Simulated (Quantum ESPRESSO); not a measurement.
# HfO2: electronic free energy of the static lattice less the lowest against volume, fitted and tested on a withheld row

System: HfO2, 1 Hf and 2 O in the cell, space group Fm-3m. From the study “HfO2 (Fm-3m): pressure coefficients of the zone-centre modes”.

Method: DFT LDA, scalar-relativistic, plane waves, PseudoDojo norm-conserving pseudopotentials (Quantum ESPRESSO 7.5). Settings shared by all rows: cutoff 92 Ry, 8×8×8 k-mesh, fixed occupations, SCF threshold 1.00e-12 Ry.

Each row is one run; the cell is scaled evenly and the fractional positions agree within 0.0002.

Computed values, one withheld (times on 4 MPI ranks of Arm Neoverse V1, shared host):

```csv
volume (Å³/atom),electronic free energy of the static lattice less the lowest (meV/atom),time
9.5852,35.20,15 s
9.6903,?,17 s
9.8015,13.70,13 s
9.9194,6.35,17 s
10.045,1.66,16 s
10.179,0.00,19 s
10.324,1.82,19 s
```

Fit the rows given and predict the electronic free energy of the static lattice less the lowest at volume = 9.6903 Å³/atom.

**Law.** Energy against volume follows the Birch–Murnaghan form, which is a polynomial in the Eulerian strain: third order, a cubic in t = (V/9.9194)^(−2/3) − 1. In symbols, E = c0 + c1 t + c2 t² + c3 t³, with electronic free energy of the static lattice less the lowest in meV/atom.

**Fit.** Least squares on 6 rows gives c0 = 6.3521, c1 = 743.321, c2 = 21784 and c3 = 2743.86.

```csv
volume (Å³/atom),t,computed,fit,computed − fit
9.5852,0.023111,35.20,35.200,0.000
9.8015,0.0080032,13.70,13.698,0.002
9.9194,0,6.35,6.352,-0.002
10.045,-0.0083533,1.66,1.661,-0.001
10.179,-0.017075,0.00,-0.003,0.003
10.324,-0.026301,1.82,1.821,-0.001
```

The slope vanishes at t = -0.01712, so the minimum lies at V = 9.9194 × (1 + t)^(−3/2) = 10.18 Å³/atom. There B = V d²E/dV² = (4/9)(1 + t)² (d²E/dt²) / V = 293 GPa.

**Prediction.** At volume = 9.6903 Å³/atom, t = 0.0157, so the law predicts 23.402 meV/atom. The computed value is 23.40 meV/atom, within one unit of its last digit of the prediction. The row lies between fitted rows, so this is an interpolation. The miss is of the size of the rounding of the printed values.

[Host names and launcher messages were left out of these logs when they were recorded.]

[Logs are printed without paths, hosts, clocks, repeated set-up lines and the standing remarks that a program may print on its own settings, such as how far it seeks lower states.]

[Hosts, paths, dates, database ids (printed as entryN), source tags and the programs' standing remarks are cut or masked in the printed files.]
